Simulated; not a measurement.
## H_i (bond centre, by F) in BaLiF3 (Pm-3m), charge 0

Aim: the structure, spin and electronic states of H_i (bond centre, by F) in BaLiF3 (Pm-3m) with charge 0. The model is a cell of 80 host atoms with 1 H put in.

Program: an electronic-structure code. Level of theory: plane-wave PAW DFT, PBEsol; relaxation and single points of a defect supercell. Results are calculated unless marked as measured.

**1. Starting point**

The cell holds 81 atoms: 16 Ba, 16 Li, 48 F and 1 H. Its edges and angles: a = 11.197 Å, b = 11.197 Å, c = 11.197 Å, α = 60.0°, β = 60.0°, γ = 60.0°. It derives from BaLiF3 (space group Pm-3m). Nearest the centre at fractional (0.438, 0.312, 0.812): H81 at 0.00 Å, F55 at 0.99 Å, Li14 at 0.99 Å, F49 at 2.21 Å, F77 at 2.21 Å, F40 at 2.21 Å, F8 at 2.21 Å, F26 at 2.97 Å.

As a file:

```xyz
81
Lattice="0.0000 7.9172 7.9172 7.9172 0.0000 7.9172 7.9172 7.9172 0.0000" Properties=species:S:1:pos:R:3 pbc="T T T"
Ba    0.0000    0.0000    0.0000
Ba    3.9586    3.9586    3.9586
Li    1.9793    1.9793    1.9793
Li    5.9379    5.9379    5.9379
F     3.9586    1.9793    1.9793
F     0.0000    1.9793    1.9793
F     1.9793    1.9793    0.0000
F     1.9793    1.9793    3.9586
F     1.9793    0.0000    1.9793
F     1.9793    3.9586    1.9793
Ba    3.9586    3.9586    0.0000
Ba    7.9172    7.9172    3.9586
Li    5.9379    5.9379    1.9793
Li    9.8965    9.8965    5.9379
F     7.9172    5.9379    1.9793
F     3.9586    5.9379    1.9793
F     5.9379    5.9379    0.0000
F     5.9379    5.9379    3.9586
F     5.9379    3.9586    1.9793
F     5.9379    7.9172    1.9793
Ba    3.9586    0.0000    3.9586
Ba    7.9172    3.9586    7.9172
Li    5.9379    1.9793    5.9379
Li    9.8965    5.9379    9.8965
F     7.9172    1.9793    5.9379
F     3.9586    1.9793    5.9379
F     5.9379    1.9793    3.9586
F     5.9379    1.9793    7.9172
F     5.9379    0.0000    5.9379
F     5.9379    3.9586    5.9379
Ba    7.9172    3.9586    3.9586
Ba   11.8758    7.9172    7.9172
Li    9.8965    5.9379    5.9379
Li   13.8551    9.8965    9.8965
F    11.8758    5.9379    5.9379
F     7.9172    5.9379    5.9379
F     9.8965    5.9379    3.9586
F     9.8965    5.9379    7.9172
F     9.8965    3.9586    5.9379
F     9.8965    7.9172    5.9379
Ba    0.0000    3.9586    3.9586
Ba    3.9586    7.9172    7.9172
Li    1.9793    5.9379    5.9379
Li    5.9379    9.8965    9.8965
F     3.9586    5.9379    5.9379
F     0.0000    5.9379    5.9379
F     1.9793    5.9379    3.9586
F     1.9793    5.9379    7.9172
F     1.9793    3.9586    5.9379
F     1.9793    7.9172    5.9379
Ba    3.9586    7.9172    3.9586
Ba    7.9172   11.8758    7.9172
Li    5.9379    9.8965    5.9379
Li    9.8965   13.8551    9.8965
F     7.9172    9.8965    5.9379
F     3.9586    9.8965    5.9379
F     5.9379    9.8965    3.9586
F     5.9379    9.8965    7.9172
F     5.9379    7.9172    5.9379
F     5.9379   11.8758    5.9379
Ba    3.9586    3.9586    7.9172
Ba    7.9172    7.9172   11.8758
Li    5.9379    5.9379    9.8965
Li    9.8965    9.8965   13.8551
F     7.9172    5.9379    9.8965
F     3.9586    5.9379    9.8965
F     5.9379    5.9379    7.9172
F     5.9379    5.9379   11.8758
F     5.9379    3.9586    9.8965
F     5.9379    7.9172    9.8965
Ba    7.9172    7.9172    7.9172
Ba   11.8758   11.8758   11.8758
Li    9.8965    9.8965    9.8965
Li   13.8551   13.8551   13.8551
F    11.8758    9.8965    9.8965
F     7.9172    9.8965    9.8965
F     9.8965    9.8965    7.9172
F     9.8965    9.8965   11.8758
F     9.8965    7.9172    9.8965
F     9.8965   11.8758    9.8965
H     8.9069    9.8965    5.9379
```

Screening for the image-charge correction: ε∞ = 2.69, ε0 = 15.66, from a response run on this crystal (DFPT, PBEsol) at that run's own cell.

The cell's shortest repeat is 11.2 Å.

Spin is on, and the cell's moment is fixed at 1 μB.

**2. Relaxation, PBEsol**

Each atom starts 0.05 Å or so off its site in a random direction: a symmetric start keeps its symmetry, and would miss off-centre moves and Jahn–Teller distortions. Forces are taken at one point at (¼, ¼, ¼). The electron count is odd, so at least one spin is unpaired; this run locks the moment at 1 μB.

Input file q0_M1.relax/input.yaml:

```yaml
crystal:
  lattice:
    - [0.0, 3.95861044, 3.95861044]
    - [3.95861044, 0.0, 3.95861044]
    - [3.95861044, 3.95861044, 0.0]
  atoms:
    - { symbol: Ba, position: [0.0, 0.0, 0.0] }
    - { symbol: Ba, position: [0.5, 0.5, 0.5] }
    - { symbol: Li, position: [0.25, 0.25, 0.25] }
    - { symbol: Li, position: [0.75, 0.75, 0.75] }
    - { symbol: F, position: [0.0, 0.5, 0.5] }
    - { symbol: F, position: [0.5, 0.0, 0.0] }
    - { symbol: F, position: [0.0, 0.0, 0.5] }
    - { symbol: F, position: [0.5, 0.5, 0.0] }
    - { symbol: F, position: [0.0, 0.5, 0.0] }
    - { symbol: F, position: [0.5, 0.0, 0.5] }
  supercell: [2, 2, 2]
  defects: [{ interstitial: { symbol: H, position: [0.4375, 0.3125, 0.8125] } }]
basis:
  ecutwfc: 420
  xc_grid: 2
hamiltonian:
  xc: pbesol
kpoints:
  mp_grid: { grid: [1, 1, 1], shift: [0.25, 0.25, 0.25] }
magnetization:
  spin_polarized: true
  initial_magnetization: 1
  spin_locking: { lock_magnetization: hard }
scf:
  occupations: { method: fixed }
  max_iter: 80
output:
  forces: true
  charged_corrections: { epsilon: 2.69, static_epsilon: 15.66 }
relax:
  f_tol: 0.02
  max_steps: 80
  random_displacement: { amplitude: 0.05, seed: 8341 }
checkpoint:
  write: "../q0_M1.relax.run"
  compress: false
  write_wavefunctions: true
  write_every: 100000
```

The run is started by

```console
$ dft run input.yaml --threads 4 --pin off --max-ram 7536MiB --backend cpu --events-out ev --progress --plain --runs-dir out
```

Numbers of over 12 decimals in the logs are rounded to 6 here.

The log of the run:

```text
[... repeated set-up lines and file paths are left out, and long positions are rounded to six places ...]
Engine: dft, aarch64-unknown-linux-gnu
Pseudopotentials: kind: paw
Pseudopotential: Ba, paw, valence charge 10, recommended cutoff 420 eV (normal), Ba.paw
Pseudopotential: Li, paw, valence charge 3, recommended cutoff 420 eV (normal), Li.paw
Pseudopotential: F, paw, valence charge 7, recommended cutoff 420 eV (normal), F.paw
Pseudopotential: H, paw, valence charge 1, recommended cutoff 420 eV (normal), H.paw
Functional definition: PBEsol
  exchange = pbesol_x
  correlation = pbesol_c
Crystal: 81 atoms, lattice volume = 992.541 Å³
Basis set: ecut = 420 eV, 19579 PW (Γ), exchange–correlation on 150×150×150 points (8 copies of the dense FFT grid, shifted against one another)
Bands: 354, of which v1, the nominal top of the filled ones, is band 273 counted from 1 (272 counted from 0)
Symmetry: 1 space group operations
k-points: 1
Non-local potential: Ba, projectors of the file, l = 0: 3, l = 1: 2, l = 2: 2, l = 3: 2
Non-local potential: Li, projectors of the file, l = 0: 3, l = 1: 2, l = 2: 1
Non-local potential: F, projectors of the file, l = 0: 2, l = 1: 2, l = 2: 1
Non-local potential: H, projectors of the file, l = 0: 2, l = 1: 1
PAW form: soft (Blöchl's): semilocal exchange-correlation on the pseudo side does not see the compensation charge
PAW frozen core: Ba, regenerated for the run's functional, and the local potential with it (the file was generated under x = pbe(κ = 0.804, μ = 0.219515), c = pbe(β = 0.066725))
PAW frozen core: F, regenerated for the run's functional, and the local potential with it (the file was generated under x = pbe(κ = 0.804, μ = 0.219515), c = pbe(β = 0.066725))
PAW one-centre angular grid: Ba, 194 points (default); XC on 64 Gauss nodes
PAW one-centre angular grid: Li, 110 points (default); XC on 64 Gauss nodes
PAW one-centre angular grid: F, 110 points (default); XC on 64 Gauss nodes
PAW one-centre angular grid: H, 110 points (default); XC on 64 Gauss nodes
Initial density: superposition of atomic densities (chi_scale 0.1, normalization cell, long waves kept (reshape's long-wave potential 0.05 eV rms))
Starting moments: Σ|m| = 1 μB on 81 of 81 sites
Initial wavefunctions: pseudopotential atomic-orbital guess
Functional: x = pbesol(κ = 0.804, μ = 0.123457), c = pbesol(β = 0.046)
SCF iter   1: F=—  HF=-135675.068905 eV  |F-HF|=—  |Δ(HF+E_count)|=         —  Δρ=7.11e-2 (↑7.11e-2 ↓6.97e-2)  dr2=1.78e2  dr2_m=1.81e-2  M=1.000 μB ∫|m|=1.021 μB  β_m=0.30  ethr=3.10e-3  ⟨swp⟩=7.0  Hψ=2392  notcnv=0  defer=156
preconditioner: auto → Resta (q_TF=auto, 2.469 Å⁻¹)  ε∞=4.2  [insulator: Δε(μ)=0.005 eV  Ē_g=14.461 eV  n_scr=258 (ndim 8)  ℏωp=25.8 eV  f_vac=0.000  ε∞_Penn≈4.2]
spin=Collinear: Resta preconditioning applied to the charge; magnetization (m = ρ↑ − ρ↓) channel mixes plain (no charge-response kernel on spin).
SCF iter   2: F=—  HF=-135634.641695 eV  |F-HF|=—  |Δ(HF+E_count)|=    4.04e1  Δρ=2.29e-2 (↑2.29e-2 ↓2.19e-2)  dr2=3.08e1  dr2_m=1.36e-2  M=1.000 μB ∫|m|=1.057 μB  β_m=0.37  ethr=3.10e-3  ⟨swp⟩=4.0  Hψ=1229  notcnv=0  defer=159
SCF iter   3: F=—  HF=-135626.975039 eV  |F-HF|=—  |Δ(HF+E_count)|=    7.67e0  Δρ=1.08e-2 (↑1.05e-2 ↓1.08e-2)  dr2=7.31e0  dr2_m=3.91e-3  M=1.000 μB ∫|m|=1.031 μB  β_m=0.68  ethr=3.10e-3  ⟨swp⟩=3.5  Hψ=1060  notcnv=0  defer=159
SCF iter   4: F=—  HF=-135625.269457 eV  |F-HF|=—  |Δ(HF+E_count)|=    1.71e0  Δρ=1.46e-2 (↑1.46e-2 ↓2.74e-3)  dr2=3.54e0  dr2_m=4.85e-1  M=1.000 μB ∫|m|=1.150 μB  β_m=0.78  ethr=1.34e-3  ⟨swp⟩=4.5  Hψ=1257  notcnv=0  defer=158
SCF iter   5: F=—  HF=-135624.897472 eV  |F-HF|=—  |Δ(HF+E_count)|=   3.72e-1  Δρ=8.62e-3 (↑8.62e-3 ↓2.35e-3)  dr2=1.49e0  dr2_m=1.84e-1  M=1.000 μB ∫|m|=1.104 μB  β_m=0.89  ethr=6.49e-4  ⟨swp⟩=3.5  Hψ=1167  notcnv=0  defer=159
SCF iter   6: F=—  HF=-135624.747901 eV  |F-HF|=—  |Δ(HF+E_count)|=   1.50e-1  Δρ=2.16e-3 (↑2.16e-3 ↓2.02e-3)  dr2=9.19e-2  dr2_m=1.10e-2  M=1.000 μB ∫|m|=1.049 μB  β_m=0.77  ethr=2.74e-4  ⟨swp⟩=4.0  Hψ=1290  notcnv=0  defer=159
SCF iter   7: F=—  HF=-135624.743936 eV  |F-HF|=—  |Δ(HF+E_count)|=   3.96e-3  Δρ=3.79e-3 (↑3.79e-3 ↓4.20e-4)  dr2=2.33e-1  dr2_m=3.27e-2  M=1.000 μB ∫|m|=1.057 μB  β_m=0.77  ethr=1.69e-5  ⟨swp⟩=3.5  Hψ=1365  notcnv=0  defer=159
SCF iter   8: F=—  HF=-135624.747189 eV  |F-HF|=—  |Δ(HF+E_count)|=   3.25e-3  Δρ=3.40e-3 (↑3.40e-3 ↓2.38e-4)  dr2=2.22e-1  dr2_m=2.53e-2  M=1.000 μB ∫|m|=1.075 μB  β_m=0.62  ethr=1.69e-5  ⟨swp⟩=4.5  Hψ=1202  notcnv=0  defer=159
SCF iter   9: F=—  HF=-135624.737408 eV  |F-HF|=—  |Δ(HF+E_count)|=   9.78e-3  Δρ=1.87e-3 (↑1.87e-3 ↓1.84e-4)  dr2=6.85e-2  dr2_m=7.83e-3  M=1.000 μB ∫|m|=1.071 μB  β_m=0.62  ethr=1.69e-5  ⟨swp⟩=3.0  Hψ=935  notcnv=0  defer=159
SCF iter  10: F=—  HF=-135624.734676 eV  |F-HF|=—  |Δ(HF+E_count)|=   2.73e-3  Δρ=9.42e-4 (↑9.42e-4 ↓4.30e-5)  dr2=1.67e-2  dr2_m=2.02e-3  M=1.000 μB ∫|m|=1.069 μB  β_m=0.81  ethr=1.26e-5  ⟨swp⟩=3.0  Hψ=561  notcnv=0  defer=159
SCF iter  11: F=—  HF=-135624.733986 eV  |F-HF|=—  |Δ(HF+E_count)|=   6.90e-4  Δρ=2.19e-4 (↑2.19e-4 ↓2.22e-5)  dr2=1.06e-3  dr2_m=1.04e-4  M=1.000 μB ∫|m|=1.067 μB  β_m=0.91  ethr=3.07e-6  ⟨swp⟩=3.5  Hψ=853  notcnv=0  defer=159
SCF iter  12: F=—  HF=-135624.735162 eV  |F-HF|=—  |Δ(HF+E_count)|=   1.18e-3  Δρ=1.17e-4 (↑1.17e-4 ↓3.13e-5)  dr2=2.71e-4  dr2_m=3.01e-5  M=1.000 μB ∫|m|=1.067 μB  β_m=0.82  ethr=1.94e-7  ⟨swp⟩=1.5  Hψ=719  notcnv=0  defer=159
SCF iter  13: F=—  HF=-135624.735147 eV  |F-HF|=—  |Δ(HF+E_count)|=   1.55e-5  Δρ=2.23e-5 (↑2.23e-5 ↓2.06e-5)  dr2=1.04e-5  dr2_m=2.40e-7  M=1.000 μB ∫|m|=1.067 μB  β_m=0.69  ethr=4.97e-8  ⟨swp⟩=2.0  Hψ=945  notcnv=0  defer=159
SCF iter  14: F=—  HF=-135624.735145 eV  |F-HF|=—  |Δ(HF+E_count)|=   2.07e-6  Δρ=5.34e-6 (↑5.34e-6 ↓3.31e-6)  dr2=5.68e-7  dr2_m=7.77e-8  M=1.000 μB ∫|m|=1.067 μB  β_m=0.84  ethr=1.83e-9  ⟨swp⟩=5.0  Hψ=1810  notcnv=0
SCF iter  15: F=-135624.735145 eV  HF=-135624.735145 eV  |F-HF|=3.75e-7  |Δ(HF+E_count)|=   4.24e-7  Δρ=4.76e-6 (↑4.76e-6 ↓1.76e-6)  dr2=4.80e-7  dr2_m=3.60e-8  M=1.000 μB ∫|m|=1.067 μB  ethr=1.04e-10  ⟨swp⟩=3.5  Hψ=1521  notcnv=0
SCF 1 converged in 15 iterations: F = -135624.735145 eV  dr2 = 4.80e-7
  greatest PAW one-centre occupation: 1.000 electrons in one spin orbital (limit 2), on the Li atom at site 43 (counted from 0), in its partial waves of l = 0
relax step   1: F+E_penalty+E_count = -135624.73514460 eV  Δ(F+E_penalty+E_count) = +0.000e0 eV  max|allowed force component| = 1.397e1 eV/Å  Δτ_max = 0.0000 Å  (15 SCF iters, dr2 threshold 1.00e-5 eV, accepted)
[...]
relax step  11: F+E_penalty+E_count = -135630.60673135 eV  Δ(F+E_penalty+E_count) = -1.184e-1 eV  max|allowed force component| = 1.227e-1 eV/Å  Δτ_max = 0.2000 Å  (6 SCF iters, dr2 threshold 1.82e-5 eV, accepted)
relax step  12: F+E_penalty+E_count = -135630.64959682 eV  Δ(F+E_penalty+E_count) = -4.287e-2 eV  max|allowed force component| = 4.519e-2 eV/Å  Δτ_max = 0.2000 Å  (7 SCF iters, dr2 threshold 4.17e-6 eV, accepted)
relax step  13: F+E_penalty+E_count = -135630.65244942 eV  Δ(F+E_penalty+E_count) = -2.853e-3 eV  max|allowed force component| = 3.949e-2 eV/Å  Δτ_max = 0.1022 Å  (8 SCF iters, accepted)
relax step  14: F+E_penalty+E_count = -135630.65194448 eV  Δ(F+E_penalty+E_count) = +5.049e-4 eV  max|allowed force component| = 5.352e-2 eV/Å  Δτ_max = 0.0610 Å  (8 SCF iters, rejected (line search))
relax step  15: F+E_penalty+E_count = -135630.65339235 eV  Δ(F+E_penalty+E_count) = -9.429e-4 eV  max|allowed force component| = 2.027e-2 eV/Å  Δτ_max = 0.0298 Å  (8 SCF iters, accepted)
relax step  16: F+E_penalty+E_count = -135630.65498617 eV  Δ(F+E_penalty+E_count) = -1.594e-3 eV  max|allowed force component| = 8.252e-3 eV/Å  Δτ_max = 0.1000 Å  (8 SCF iters, accepted)
relax step  17: F+E_penalty+E_count = -135630.65548067 eV  Δ(F+E_penalty+E_count) = -4.945e-4 eV  max|allowed force component| = 4.038e-2 eV/Å  Δτ_max = 0.1464 Å  (9 SCF iters, accepted)
relax step  18: F+E_penalty+E_count = -135630.65595305 eV  Δ(F+E_penalty+E_count) = -4.724e-4 eV  max|allowed force component| = 1.612e-2 eV/Å  Δτ_max = 0.0321 Å  (7 SCF iters, accepted)
relax step  19: F+E_penalty+E_count = -135630.65611122 eV  Δ(F+E_penalty+E_count) = -1.582e-4 eV  max|allowed force component| = 9.713e-3 eV/Å  Δτ_max = 0.0162 Å  (6 SCF iters, accepted)
SCF iter   1: F=—  HF=-135630.646340 eV  |F-HF|=—  |Δ(HF+E_count)|=         —  Δρ=8.26e-4 (↑8.26e-4 ↓5.70e-4)  dr2=2.42e-3  dr2_m=3.51e-3  M=1.000 μB ∫|m|=1.038 μB  β_m=0.30  ethr=5.74e-6  ⟨swp⟩=5.5  Hψ=1370  notcnv=0  defer=159
SCF iter   2: F=—  HF=-135630.650443 eV  |F-HF|=—  |Δ(HF+E_count)|=   4.10e-3  Δρ=6.10e-4 (↑6.10e-4 ↓3.95e-4)  dr2=1.21e-3  dr2_m=1.87e-3  M=1.000 μB ∫|m|=1.038 μB  β_m=0.65  ethr=4.45e-7  ⟨swp⟩=2.5  Hψ=1115  notcnv=0  defer=159
SCF iter   3: F=—  HF=-135630.655062 eV  |F-HF|=—  |Δ(HF+E_count)|=   4.62e-3  Δρ=8.21e-5 (↑8.21e-5 ↓6.73e-5)  dr2=1.10e-4  dr2_m=6.60e-6  M=1.000 μB ∫|m|=1.038 μB  β_m=0.59  ethr=2.22e-7  ⟨swp⟩=3.0  Hψ=1191  notcnv=0  defer=156
SCF iter   4: F=—  HF=-135630.655049 eV  |F-HF|=—  |Δ(HF+E_count)|=   1.29e-5  Δρ=2.14e-5 (↑1.83e-5 ↓2.14e-5)  dr2=9.88e-6  dr2_m=1.11e-6  M=1.000 μB ∫|m|=1.038 μB  β_m=0.74  ethr=2.02e-8  ⟨swp⟩=2.0  Hψ=1036  notcnv=0  defer=154
SCF iter   5: F=—  HF=-135630.656250 eV  |F-HF|=—  |Δ(HF+E_count)|=   1.20e-3  Δρ=4.76e-6 (↑4.71e-6 ↓4.76e-6)  dr2=7.20e-7  dr2_m=4.79e-8  M=1.000 μB ∫|m|=1.038 μB  β_m=0.82  ethr=1.81e-9  ⟨swp⟩=2.0  Hψ=1035  notcnv=0  defer=154
SCF iter   6: F=—  HF=-135630.656250 eV  |F-HF|=—  |Δ(HF+E_count)|=   1.57e-7  Δρ=2.28e-6 (↑1.97e-6 ↓2.28e-6)  dr2=1.07e-7  dr2_m=4.17e-9  M=1.000 μB ∫|m|=1.038 μB  β_m=0.80  ethr=1.83e-11  ⟨swp⟩=4.0  Hψ=2112  notcnv=0
SCF iter   7: F=-135630.656250 eV  HF=-135630.656250 eV  |F-HF|=1.50e-8  |Δ(HF+E_count)|=   2.21e-9  Δρ=1.10e-6 (↑1.07e-6 ↓1.10e-6)  dr2=2.58e-8  dr2_m=9.22e-10  M=1.000 μB ∫|m|=1.038 μB  ethr=1.83e-11  ⟨swp⟩=3.5  Hψ=1743  notcnv=0
SCF 20 converged in 7 iterations: F = -135630.656250 eV  dr2 = 2.58e-8
relax step  20: F+E_penalty+E_count = -135630.65624978 eV  Δ(F+E_penalty+E_count) = -1.386e-4 eV  max|allowed force component| = 8.175e-3 eV/Å  Δτ_max = 0.0502 Å  (7 SCF iters, accepted)
NSCF: frozen V_eff on 1 k-points
the band table was solved once a step of the walk had ended and its energy, with any forces and stress, was formed, with the checks that follow a solve (3180 applications of the Hamiltonian). They found nothing against the state; [...]
SCF converged after 7 iterations
Stability checked in part: among states of this total moment the steps that led to this state did not find it unstable. No probe was made; neither looks for a lower state of another moment (fixed_total_moment; see scf.lower_state_search)
Magnetization: 1.0000 μB (273.0000 up, 272.0000 down)
Absolute magnetization: 1.0392 μB (∫|ρ↑−ρ↓|, with the PAW one-centre terms)
Spin contamination: 0.0018 ħ² per cell (⟨S²⟩ above its minimum at these occupations)
Per-site moments (μB) at R_I (Å): [(9.02459560879005e-5, 1.142268), (4.415553635421913e-5, 1.126081), (6.574248887196278e-6, 0.813789), [... 78 left out ...]
Free energy (F): -135630.656250 eV
Harris-Foulkes:  -135630.656250 eV  (|F-HF|=1.50e-8)
Internal energy: -135630.656250 eV  (E = F + TS)
E sigma→0 (E₀):  -135630.656250 eV
Fermi energy:    7.944787 (↑ 7.944787, ↓ 5.063388) eV
--- Per-component energies (eV) ---
  E_band       = -2255.149452
  E_kinetic    = 13034.021649
  E_local      = -30180.320061  (includes V_loc(G=0)·N_el)
  E_nonlocal   = 3946.543591
  E_hartree    = 11114.318113
  E_xc         = -6680.438874
  E_vxc        = -7345.599219  (∫ρ·V_xc dr)
  E_paw        = -91856.861523  (= ΣΔE_a)
  E_vpaw       = -3938.525759  (= ΣTr[D̂ρ^β])
  E_aug_tail   = 0.097601  (compensation charges beyond the density's cutoff)
  E_ewald      = -35012.476921
  E_core_change = 4.460177  (= ΣΔE_core)
  E_smearing   = -0.000000  (= −TS)
  E_closure    = 0.000000  (closes the sum)
  Σ components = -135630.656250   (vs F -135630.656250, Δ=0.00e0)
--- Forces (eV/Å), atoms counted from 1 ---
  atom   1  Ba     0.00188226    -0.00047915    -0.00108925
  atom   2  Ba    -0.00192794    -0.00020790     0.00330720
  [... 5 atoms left out ...]
  atom   8  F      0.00259025    -0.00073606    -0.00315058
  [... 5 atoms left out ...]
  atom  14  Li    -0.00379357     0.00321763     0.00002492
  [... 25 atoms left out ...]
  atom  40  F      0.00533777    -0.00185097     0.00009153
  [... 8 atoms left out ...]
  atom  49  F     -0.00122494    -0.00143342    -0.00020158
  [... 2 atoms left out ...]
  atom  52  Ba     0.00118882    -0.00125531    -0.00377347
  atom  53  Li    -0.00087145     0.00152536     0.00019529
  [... 1 atom left out ...]
  atom  55  F      0.00365552     0.00087114     0.00038580
  [... 15 atoms left out ...]
  atom  71  Ba     0.00249665     0.00391527    -0.00593847
  [... 5 atoms left out ...]
  atom  77  F      0.00302234     0.00026826     0.00328837
  [... 3 atoms left out ...]
  atom  81  H     -0.00147146    -0.00817477     0.00159094
  max |Σ_I F_I| component: 3.58e-5 eV/Å
--- Band table (eV) ---
  k-point 0 ↑: bands = ["-35.0251", "-35.0165", "-35.0163", "-35.0126", [... 346 left out ...] "16.4670", "16.4833", "16.4942", "16.5066"]
  k-point 0 ↓: bands = ["-35.0258", "-35.0165", "-35.0163", "-35.0126", [... 346 left out ...] "16.4794", "16.4925", "16.4984", "16.5141"]
--- Relaxed structure (20 steps of the walk, 19 accepted, 0 SCFs on fresh bases) ---
  F+E_penalty+E_count = -135630.65624978 eV   max|allowed force component| = 8.175e-3 eV/Å
  atoms:
    - { symbol: Ba, position: [-0.001751, -0.002246, 0.004168] }
    - { symbol: Ba, position: [0.250479, 0.250443, 0.252031] }
    [... 5 atoms left out ...]
    - { symbol: F, position: [0.250840, 0.249308, 4.475165145118032e-5] }
    [... 5 atoms left out ...]
    - { symbol: Li, position: [0.374717, 0.375320, 0.880650] }
    [... 25 atoms left out ...]
    - { symbol: F, position: [0.243860, 0.505764, 0.759120] }
    [... 8 atoms left out ...]
    - { symbol: F, position: [0.495734, 0.254574, 0.009808] }
    [... 2 atoms left out ...]
    - { symbol: Ba, position: [0.753978, 0.250255, 0.751663] }
    - { symbol: Li, position: [0.627987, 0.122094, 0.627046] }
    [... 1 atom left out ...]
    - { symbol: F, position: [0.524215, 0.225434, 0.775629] }
    [... 15 atoms left out ...]
    - { symbol: Ba, position: [0.505917, 0.514786, 0.486327] }
    [... 5 atoms left out ...]
    - { symbol: F, position: [0.500751, 0.499099, 0.749569] }
    [... 3 atoms left out ...]
    - { symbol: H, position: [0.421166, 0.329304, 0.680856] }
```

It took 10 min on 4 threads of Arm Neoverse V2, shared host; peak memory 3.8 GiB.

Step by step:

```tsv
step	energy less that of the first step (eV)	largest force component (eV/Å)
1	0.0000	13.9661
2	-1.9594	8.0618
3	-3.2011	4.0919
4	-4.2471	3.1453
5	-4.8965	1.3928
6	-4.9128	2.3670
7	-5.1979	0.6001
8	-5.3807	0.6211
9	-5.5732	0.3592
10	-5.7532	0.2332
11	-5.8716	0.1227
12	-5.9145	0.0452
13	-5.9173	0.0395
14	-5.9168	0.0535
15	-5.9182	0.0203
16	-5.9198	0.0083
17	-5.9203	0.0404
18	-5.9208	0.0161
19	-5.9210	0.0097
20	-5.9211	0.0082
```

Relaxation step 14 was tried and not accepted.

The atoms that moved most (Å, from the sites as typed, ahead of the random displacement, the mean shift of all atoms taken out):

```tsv
atom	dx	dy	dz	length
H81	-0.914	-1.178	0.003	1.491
F55	0.004	0.388	-0.004	0.388
Ba71	0.004	-0.068	0.163	0.177
Ba12	0.006	-0.065	-0.162	0.174
F49	0.109	0.037	0.002	0.116
F40	0.113	0.017	-0.004	0.115
F60	-0.088	0.036	0.000	0.095
F59	-0.054	0.023	0.002	0.059
```

The largest force component ends at 0.0082 eV/Å, within the tolerance of 0.02 eV/Å. The energy fell by 5.92 eV, counted from the randomly displaced start.

Neighbours of H81 at the end:

```tsv
atom	distance (Å)
F55	1.568
F40	2.164
F59	2.249
Li14	2.294
Ba71	2.310
Ba12	2.313
Li53	2.395
F36	2.773
```

(Continued in part 2 of 2.)

[Logs are printed without paths, hosts, clocks, repeated set-up lines and the standing remarks that a program may print on its own settings, such as how far it seeks lower states.]

[Hosts, paths, dates, database ids (printed as entryN), source tags and the programs' standing remarks are cut or masked in the printed files.]

[A defect's name tells the site on which it was built; relaxed atoms can leave that site.]

[For some hosts the program warned that the k-mesh of the response run may be too coarse for force constants and the static dielectric constant; such warnings are not shown here.]
